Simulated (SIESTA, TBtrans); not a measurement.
# Green-function transport: point contact of two Au(111) tips, apexes (Au and Au) 2.95 Å apart as built, 3 x 3 cell (relaxed at zero bias, lead layers held), part 2 of 2

The experiment to be met: in break junctions of the monovalent metals, Au among them, the last plateau before tunnelling lies close to 1 G0 and is taken as a one-atom contact (Quantum properties of atomic-sized conductors (review, 2002), arXiv cond-mat/0208239). Which level of theory is enough for the transmission of point contact of two Au(111) tips, apexes (Au and Au) 2.95 Å apart as built, 3 x 3 cell (relaxed at zero bias, lead layers held)? The current runs along the third cell vector; the first and last atoms are layers of the leads.

SIESTA 5.4.2 and TBtrans 5.4.2; PBE, numerical atomic orbitals (SZP), PseudoDojo norm-conserving files converted to PSML; other levels are named step by step (the session's first sound run).

So far, transmission at the Fermi level: step 5 (T(E) at 0 V, case PBE, SZP, periodic) 0.613; step 7 (case basis SZ) 0.161. Also open channels of the lead: step 5 7.69.

## Step 8: The junction at zero bias, case functional LDA

This step: LDA, numerical atomic orbitals (SZP), PseudoDojo norm-conserving files converted to PSML; periodic run of the junction (SIESTA 5.4.2).

Changed here: functional LDA. The functional moves the levels of the channel against the Fermi level. The electrode was run again at this level first.

Contents of DEV.fdf:

```
SystemLabel DEV
NumberOfAtoms 71
NumberOfSpecies 1
%block ChemicalSpeciesLabel
  1 79 Au
%endblock ChemicalSpeciesLabel
LatticeConstant 1.0 Ang
%block LatticeVectors
  8.845906 0.000000 0.000000
  4.422953 7.660779 0.000000
  0.000000 0.000000 26.784751
%endblock LatticeVectors
AtomicCoordinatesFormat Ang
%block AtomicCoordinatesAndAtomicSpecies
  0.000000 0.000000 1.203775 1
  1.474318 2.553593 1.203775 1
  2.948635 5.107186 1.203775 1
  2.948635 0.000000 1.203775 1
  4.422953 2.553593 1.203775 1
  5.897271 5.107186 1.203775 1
  5.897271 0.000000 1.203775 1
  7.371588 2.553593 1.203775 1
  8.845906 5.107186 1.203775 1
  1.474318 0.851198 3.611326 1
  2.948635 3.404791 3.611326 1
  4.422953 5.958384 3.611326 1
  4.422953 0.851198 3.611326 1
  5.897271 3.404791 3.611326 1
  7.371588 5.958384 3.611326 1
  7.371588 0.851198 3.611326 1
  8.845906 3.404791 3.611326 1
  10.320223 5.958384 3.611326 1
  2.948635 1.702395 6.018877 1
  4.422953 4.255988 6.018877 1
  5.897271 6.809581 6.018877 1
  5.897271 1.702395 6.018877 1
  7.371588 4.255988 6.018877 1
  8.845906 6.809581 6.018877 1
  8.845906 1.702395 6.018877 1
  10.320223 4.255988 6.018877 1
  11.794541 6.809581 6.018877 1
  5.896276 5.046869 8.161099 1
  4.471606 2.581670 8.161290 1
  7.318863 2.582894 8.161100 1
  5.895647 3.403853 10.281962 1
  5.892907 3.402278 14.077601 1
  5.894992 5.042159 16.205720 1
  4.474101 2.583122 16.207010 1
  7.314134 2.584142 16.205718 1
  2.948635 1.702395 18.358324 1
  4.422953 4.255988 18.358324 1
  5.897271 6.809581 18.358324 1
  5.897271 1.702395 18.358324 1
  7.371588 4.255988 18.358324 1
  8.845906 6.809581 18.358324 1
  8.845906 1.702395 18.358324 1
  10.320223 4.255988 18.358324 1
  11.794541 6.809581 18.358324 1
  0.000000 0.000000 20.765875 1
  1.474318 2.553593 20.765875 1
  2.948635 5.107186 20.765875 1
  2.948635 0.000000 20.765875 1
  4.422953 2.553593 20.765875 1
  5.897271 5.107186 20.765875 1
  5.897271 0.000000 20.765875 1
  7.371588 2.553593 20.765875 1
  8.845906 5.107186 20.765875 1
  1.474318 0.851198 23.173425 1
  2.948635 3.404791 23.173425 1
  4.422953 5.958384 23.173425 1
  4.422953 0.851198 23.173425 1
  5.897271 3.404791 23.173425 1
  7.371588 5.958384 23.173425 1
  7.371588 0.851198 23.173425 1
  8.845906 3.404791 23.173425 1
  10.320223 5.958384 23.173425 1
  2.948635 1.702395 25.580976 1
  4.422953 4.255988 25.580976 1
  5.897271 6.809581 25.580976 1
  5.897271 1.702395 25.580976 1
  7.371588 4.255988 25.580976 1
  8.845906 6.809581 25.580976 1
  8.845906 1.702395 25.580976 1
  10.320223 4.255988 25.580976 1
  11.794541 6.809581 25.580976 1
%endblock AtomicCoordinatesAndAtomicSpecies
XC.Functional LDA
XC.Authors PW92
PAO.BasisSize SZP
PAO.EnergyShift 0.01 Ry
PAO.SplitNorm 0.15
Mesh.Cutoff 250 Ry
ElectronicTemperature 300 K
Spin non-polarized
MaxSCFIterations 200
SCF.MustConverge true
SCF.DM.Tolerance 0.0001
SCF.H.Tolerance 0.001 eV
SCF.Mixer.Method Pulay
SCF.Mixer.Weight 0.05
SCF.Mixer.History 10
WriteMullikenPop 1
%block kgrid.MonkhorstPack
  3 0 0 0.0
  0 3 0 0.0
  0 0 1 0.0
%endblock kgrid.MonkhorstPack
%block TS.Elecs
  Left
  Right
%endblock TS.Elecs
%block TS.Elec.Left
  HS ELEC.TSHS
  chemical-potential Left
  semi-inf-direction -A3
  electrode-position 1
  bulk false
  Eta 0.0001 eV
  Out-of-core true
  tbt.Out-of-core false
%endblock TS.Elec.Left
%block TS.Elec.Right
  HS ELEC.TSHS
  chemical-potential Right
  semi-inf-direction +A3
  electrode-position end -1
  bulk false
  Eta 0.0001 eV
  Out-of-core true
  tbt.Out-of-core false
%endblock TS.Elec.Right
%block TS.ChemPots
  Left
  Right
%endblock TS.ChemPots
%block TS.ChemPot.Left
  mu V/2
  contour.eq
    begin
      C-Left
      T-Left
    end
%endblock TS.ChemPot.Left
%block TS.Contour.C-Left
  part circle
  from -130.0 eV + V/2 to -10 kT + V/2
  points 40
  method g-legendre
%endblock TS.Contour.C-Left
%block TS.Contour.T-Left
  part tail
  from prev to inf
  points 10
  method g-fermi
%endblock TS.Contour.T-Left
%block TS.ChemPot.Right
  mu -V/2
  contour.eq
    begin
      C-Right
      T-Right
    end
%endblock TS.ChemPot.Right
%block TS.Contour.C-Right
  part circle
  from -130.0 eV - V/2 to -10 kT - V/2
  points 40
  method g-legendre
%endblock TS.Contour.C-Right
%block TS.Contour.T-Right
  part tail
  from prev to inf
  points 10
  method g-fermi
%endblock TS.Contour.T-Right
TS.Elecs.Neglect.Principal true
TS.Contours.Eq.Pole 2.5 eV
%block TS.Contours.nEq
  neq
%endblock TS.Contours.nEq
%block TS.Contour.nEq.neq
  part line
  from -|V|/2 - 5 kT to |V|/2 + 5 kT
  delta 0.02 eV
  method mid-rule
%endblock TS.Contour.nEq.neq
SaveElectrostaticPotential true
DM.UseSaveDM true
SolutionMethod diagon
TS.HS.Save true
```

Launch:

```bash
> OMP_NUM_THREADS=1 mpirun -n 8 siesta DEV.fdf > lda.scf0.out
```

Run time: 2.5 min. Hardware: 8 MPI ranks of Arm Neoverse N1, shared host; peak memory 1.8 GiB.

The largest force on an atom between the electrode layers is 1.3 eV/Å; atoms there that the relaxation held count too.

## Step 9: Transmission at zero bias, case functional LDA

This step: LDA, numerical atomic orbitals (SZP), PseudoDojo norm-conserving files converted to PSML; Hamiltonian of the periodic cell between leads' self-energies (TBtrans 5.4.2).

Contents of TBT.fdf:

```
TS.Voltage 0 eV
TBT.HS DEV.TSHS
%block TBT.k
  4 0 0 0.0
  0 4 0 0.0
  0 0 1 0.0
%endblock TBT.k
%block TBT.Contour.line
  from -0.62 eV to 0.62 eV
  delta 0.04 eV
  method mid-rule
%endblock TBT.Contour.line
TBT.T.Bulk true
TBT.DOS.Gf true
TBT.T.Eig 5
TBT.Elecs.Eta 0.0001 eV
%include DEV.fdf
```

Launch:

```bash
> OMP_NUM_THREADS=1 mpirun -n 8 tbtrans TBT.fdf > lda.tbt0.out
```

The job ended after 4.7 min (8 MPI ranks; peak memory 0.77 GiB).

One spin. The transmission by energy, zero at the Fermi level:

energy (eV), transmission and a bar from the least value:
```
   -0.600      0.347 
   -0.560      0.359 #
   -0.520      0.387 ####
   -0.480      0.400 #####
   -0.440      0.383 ###
   -0.400      0.385 ###
   -0.360      0.396 ####
   -0.320      0.411 ######
   -0.280      0.429 #######
   -0.240      0.450 #########
   -0.200      0.472 ###########
   -0.160      0.497 ##############
   -0.120      0.524 ################
   -0.080      0.554 ###################
   -0.040      0.590 ######################
    0.000      0.635 ##########################
    0.040      0.677 ##############################
    0.080      0.666 #############################
    0.120      0.501 ##############
    0.160      0.433 ########
    0.200      0.418 ######
    0.240      0.418 ######
    0.280      0.423 #######
    0.320      0.431 ########
    0.360      0.439 ########
    0.400      0.448 #########
    0.440      0.458 ##########
    0.480      0.468 ###########
    0.520      0.478 ############
    0.560      0.488 #############
    0.600      0.499 ##############
```

The conductance is 0.624 G0, 1.8 % over that of the case PBE, SZP, periodic. At the Fermi level one eigenchannel carries it, with T = 0.63 (means over the transverse mesh).

## Step 10: Levels compared

This step: transmission of one junction over levels of basis, functional and code, with cost (SIESTA post-processed).

The levels are set side by side. They share one geometry, unless a row names other leads, so they differ by the settings that each row names.

Times from shared hosts. Ladder, by row:

```csv
level,program,"T at E_F, sum over listed spins",conductance (G0),r.m.s. of T(E) from the first row,"core-minutes, all zero-bias steps"
"PBE, SZP, periodic",TBtrans,0.6128,0.6129,0,62.49
basis SZ,TBtrans,0.1609,0.1608,0.3195,29.13
functional LDA,TBtrans,0.6348,0.6242,0.02002,63.62
```

1e-10 stands for smaller values and for energies where a level's lead has no channel. Table of transmission by energy, zero at the Fermi level:

```csv
energy (eV),"PBE, SZP, periodic",basis SZ,functional LDA
-0.600,0.352,0.175,0.347
-0.560,0.352,0.175,0.359
-0.520,0.365,0.174,0.387
-0.480,0.395,0.173,0.400
-0.440,0.405,0.172,0.383
-0.400,0.389,0.173,0.385
-0.360,0.393,0.172,0.396
-0.320,0.407,0.172,0.411
-0.280,0.424,0.170,0.429
-0.240,0.444,0.169,0.450
-0.200,0.465,0.168,0.472
-0.160,0.489,0.167,0.497
-0.120,0.514,0.165,0.524
-0.080,0.542,0.164,0.554
-0.040,0.574,0.162,0.590
0.000,0.613,0.161,0.635
0.040,0.665,0.159,0.677
0.080,0.695,0.158,0.666
0.120,0.590,0.156,0.501
0.160,0.462,0.155,0.433
0.200,0.424,0.153,0.418
0.240,0.416,0.151,0.418
0.280,0.419,0.150,0.423
0.320,0.425,0.148,0.431
0.360,0.433,0.146,0.439
0.400,0.441,0.144,0.448
0.440,0.451,0.143,0.458
0.480,0.460,0.141,0.468
0.520,0.470,0.139,0.478
0.560,0.480,0.137,0.488
0.600,0.491,0.136,0.499
```

## Step 11: What came out

| Property | Result |
| --- | --- |
| conductance, PBE, SZP, periodic | 0.613 G₀ |
| conductance, basis SZ | 0.161 G₀ |
| conductance, functional LDA | 0.624 G₀ |
| largest force component left on a free atom in the relaxation shown, at its settings | 0.0554 eV/Å |

In words: The conductance is 0.613 G0 by PBE, SZP, periodic and spans 0.161 (basis SZ) to 0.624 G0 (functional LDA) over the 3 levels of the ladder counted here; side tests aren't counted. So the choice decides the result. Against the experiment, the case PBE, SZP, periodic gives 0.613 G0, which is lower; 0 of the 3 cases fall between 0.9 and 1.05 G0. A histogram averages over many geometries, of which this is one. Among rungs that give a conductance the cost spans 29 to 64 core-minutes on shared hosts, where costs within about 30 % count as alike and the number of cycles enters too; among the ladder's rungs the cheapest within 10 % of the conductance by PBE, SZP, periodic is PBE, SZP, periodic or functional LDA, a match at the Fermi level that need not hold over the whole curve. The lower face lies in the electrode layer itself, so the junction's own Hamiltonian is kept there and the leads enter by their self-energies alone. In the case functional LDA T(E) doesn't run one way near the Fermi level; it lies from 0.55 to 0.68 within 0.08 eV. The transverse mesh and the energy step were not refined, so the conductance is not shown to be converged. After the relaxation the apexes stand 3.80 Å apart. Spin-orbit coupling is left out. Of the session's 11 records, 2 are not shown: repeated electrode runs and relaxations, cycles of the same form as earlier ones, some side tests of settings, or summaries that rest on unsound runs.

[Logs are printed without paths, hosts, clocks, repeated set-up lines and the standing remarks that a program may print on its own settings, such as how far it seeks lower states.]

[Hosts, paths, dates, database ids (printed as entryN), source tags and the programs' standing remarks are cut or masked in the printed files.]
